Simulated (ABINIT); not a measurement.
Two runs on CsCaF3 (Pm-3m).

It takes space group Pm-3m (No. 221, cubic). Conventional cell: a = 4.521 Å, b = 4.521 Å, c = 4.521 Å, α = 90.00°, β = 90.00°, γ = 90.00°. Nearest to Cs lie 12 F at 3.20 Å. Ca has 6 F at 2.26 Å nearest. Nearest to F lie 2 Ca at 2.26 Å and 4 Cs at 3.20 Å. Farther neighbours and most contacts between anions are not listed.

```xyz
5
Lattice="4.5205 0.0000 0.0000 0.0000 4.5205 0.0000 0.0000 0.0000 4.5205" Properties=species:S:1:pos:R:3 pbc="T T T"
Cs    0.0000    0.0000    0.0000
Ca    2.2603    2.2603    2.2603
F     0.0000    2.2603    2.2603
F     2.2603    0.0000    2.2603
F     2.2603    2.2603    0.0000
```

The cell and positions are those that the Materials Project relaxed with its own functionals (PBE, PBE+U or r2SCAN), kept fixed. Spin-orbit coupling is left out unless a run names it.

The first (ABINIT, G0W0 on LDA, norm-conserving files, 2×2×2 mesh, 81 bands, screening to 106.1 eV, Godby-Needs plasmon pole) moved the gap on the mesh from 6.84 eV to 10.38 eV.

Q: What gap does the second give (ABINIT, evGW0 on LDA, norm-conserving files, 2×2×2 mesh, 81 bands, screening to 106.1 eV, Godby-Needs plasmon pole, carried to self-consistency)?

10.90 eV, that is +0.53 eV from the first. Updating the levels in G widens the gap a little.

The 2×2×2 mesh is coarse for this cell, which bears on the long-range parts of exchange and screening.

This is the ideal cubic cell; many perovskites, halides above all, are cubic only on average, and local tilts or off-centring can widen the gap.

Measured cost of this study's runs, whether or not they are used above (ABINIT, LDA, CsCaF3, 5 atoms, cutoff 36 Ha), all on 4 MPI ranks of AMD EPYC 7571, shared host:

| run | k-mesh | bands | screening cutoff | frequencies | runs | wall time |
| --- | --- | --- | --- | --- | --- | --- |
| SCF | 4×4×4 | – | – | – | 1 | 74 s |
| states at fixed density | 2×2×2 | 89 | – | – | 1 | 70 s |
| screening | 2×2×2 | 81 | 3.9 Ha | plasmon pole | 1 | 32 s |
| G0W0 self-energy | 2×2×2 | 81 | 3.9 Ha | plasmon pole | 1 | 24 s |
| evGW0 self-energy, one cycle | 2×2×2 | 81 | 3.9 Ha | plasmon pole | 3 | 79 to 81 s each |

Each time is that of one step. Some steps read the files of earlier runs, which need not all be listed here.

[Paths, hosts, dates, memory and timing lines, banners, echoed tables and standing remarks are left out of the program output.]

[Logs are printed without paths, hosts, clocks, repeated set-up lines and the standing remarks that a program may print on its own settings, such as how far it seeks lower states.]

[Runs of the session that timed out or met a known fault of the program may be left out.]

[Hosts, paths, dates, database ids (printed as entryN), source tags and the programs' standing remarks are cut or masked in the printed files.]

[G0W0 gaps are taken among the corrected bands and points alone; a level outside them can change the order at an edge.]

[Where the unnamed code stands beside ABINIT at settings called matched, ABINIT's density can come from a denser mesh and the files from another edition; pairs whose starting gaps differed by over 0.03 eV were left out, so agreement reads better than it is.]
